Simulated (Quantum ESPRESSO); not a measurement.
The Cl K edge of atom 3 in AgCl (Cmcm), with 4 Ag at 2.73 Å, 1 Ag at 2.91 Å and 2 Ag at 3.24 Å (7-fold, site symmetry m2m), was computed in 2 ways: excited-electron core hole (neutral cell) and no core hole. Program and functional: Quantum ESPRESSO XSpectra, PBEsol, Lorentzian half width 0.32 eV up to 4 eV, rising linearly to 2.5 eV at 25 eV; cells of 4 and 8 atoms (the run without a hole in the smaller).

Each run is counted from its own lowest empty level or Fermi level and scaled to a mean of 1 over its first 20 eV.

```tsv
E (eV)	run 1	run 2
-2.00	0.05	0.04
-1.25	0.09	0.05
-0.50	0.20	0.07
0.25	0.87	0.13
1.00	0.82	0.32
1.75	0.71	0.73
2.50	0.69	1.60
3.25	0.91	1.06
4.00	1.37	0.94
4.75	1.75	0.80
5.50	2.01	0.98
6.25	1.55	1.33
7.00	0.89	1.59
7.75	0.60	1.90
8.50	0.54	1.93
9.25	0.55	1.34
10.00	0.60	0.90
10.75	0.65	0.75
11.50	0.69	0.70
12.25	0.74	0.71
13.00	0.81	0.72
13.75	0.92	0.73
14.50	1.05	0.75
15.25	1.15	0.78
16.00	1.21	0.86
16.75	1.21	0.95
17.50	1.19	1.04
18.25	1.17	1.10
19.00	1.15	1.12
19.75	1.14	1.11
20.50	1.12	1.11
21.25	1.10	1.10
22.00	1.10	1.09
22.75	1.11	1.07
23.50	1.13	1.06
24.25	1.16	1.05
25.00	1.19	1.06
25.75	1.21	1.07
26.50	1.21	1.10
27.25	1.20	1.13
28.00	1.17	1.16
28.75	1.14	1.17
29.50	1.12	1.17
30.25	1.10	1.16
31.00	1.09	1.13
31.75	1.09	1.11
```

Which run is which?

Run 1: excited-electron core hole (neutral cell) (area from −2 to 6 eV 7.3, main maxima 0.5 eV (1.04), 2.1 eV (0.77), 5.6 eV (2.01) and 16.4 eV (1.21)). Run 2: no core hole (area from −2 to 6 eV 5.2, main maxima 2.7 eV (1.72), 4.3 eV (0.99), 8.2 eV (2.01) and 19.1 eV (1.12)). With each curve scaled to its own mean, the area from −2 to 6 eV with the hole is 7.3 against 5.2, and the centre of weight from −1 to 20 eV moves by -0.0 eV: the hole pulls the absorber's empty states down.

Measured cost of this study's runs, whether or not they are used above (PBEsol, AgCl, cutoff 51 Ry), on shared hosts:

| program | run | atoms | k-mesh | core hole | hardware | wall time |
| --- | --- | --- | --- | --- | --- | --- |
| Quantum ESPRESSO's pw.x | SCF | 4 | 8×8×7 | – | 4 MPI ranks of Intel Xeon Platinum 8488C (Sapphire Rapids) | 27 s |
| Quantum ESPRESSO's xspectra.x | a stored spectrum broadened anew | 4 | 8×8×8 | – | 1 thread of Intel Xeon Platinum 8488C (Sapphire Rapids) | 17 s |
| Quantum ESPRESSO's pw.x | SCF | 8 | 5×5×5 | XCH | 4 MPI ranks of Intel Xeon Platinum 8488C (Sapphire Rapids) | 50 s |
| Quantum ESPRESSO's xspectra.x | a stored spectrum broadened anew | 8 | 6×6×6 | XCH | 1 thread of Intel Xeon Platinum 8488C (Sapphire Rapids) | 9 s |

Each time is that of one step. Some steps read the files of earlier runs, which need not all be listed here.

[Banner, clock and machine lines of the logs are left out without a mark of their own.]

[Logs are printed without paths, hosts, clocks, repeated set-up lines and the standing remarks that a program may print on its own settings, such as how far it seeks lower states.]

[Hosts, paths, dates, database ids (printed as entryN), source tags and the programs' standing remarks are cut or masked in the printed files.]

[Lists of maxima count a maximum above −3 eV only where it reaches 4 % of the highest in the window and stands out from its surroundings by 2 % of it (1.5 % where it reaches 55 %); shoulders and weaker maxima are passed over, and of the rest the first, up to two pre-edge ones and the few strongest are named.]

[This study's Quantum ESPRESSO runs used version 7.5.]
